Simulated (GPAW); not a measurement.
An input for GPAW 26.7.0 (HgS (P3_221)):

```python
import json
import numpy as np
from gpaw.mpi import world
from gpaw.response.g0w0 import G0W0

gw = G0W0('full.gpw',
    filename='gw',
    kpts=[0, 1],
    bands=(34, 38),
    ecut=30,
    nbands=61,
    integrate_gamma='WS',
    ppa=True,
    xc='rALDA',
    fxc_mode='GWG')
gw.calculate()
res = {mode: {k: v for k, v in r.items() if k != 'sigma_eskwn'}
       for mode, r in gw.all_results.items()}

if world.rank == 0:
    with open('result.json', 'w') as f:
        json.dump(res, f, default=lambda x: x.tolist())
```

```sh
mpirun -n 4 gpaw python run.py
```

The stored states that it reads are on a 3×3×2 mesh. Symmetry: P3_221, No. 154, trigonal system. Conventional cell: a = 4.431 Å, b = 4.431 Å, c = 9.746 Å, α = 90.00°, β = 90.00°, γ = 120.00°. Nearest to Hg lie 2 S at 2.39 Å. Nearest to S lie 2 Hg at 2.39 Å. Farther neighbours and most contacts between anions are not listed.

**Question.** Estimate wall time and host memory on 4 MPI ranks of Arm Neoverse V1, shared host.

It took 68 s; on shared hardware allow 34 s to 2.3 min. Peak host memory was 3.3 GiB.

The screening grows as filled bands × empty bands × pairs of k points, times the square of the screening basis for the matrix.

[Paths, hosts, dates, memory and timing lines, banners, echoed tables and standing remarks are left out of the program output.]

[Logs are printed without paths, hosts, clocks, repeated set-up lines and the standing remarks that a program may print on its own settings, such as how far it seeks lower states.]

[Runs of the session that timed out or met a known fault of the program may be left out.]

[Hosts, paths, dates, database ids (printed as entryN), source tags and the programs' standing remarks are cut or masked in the printed files.]
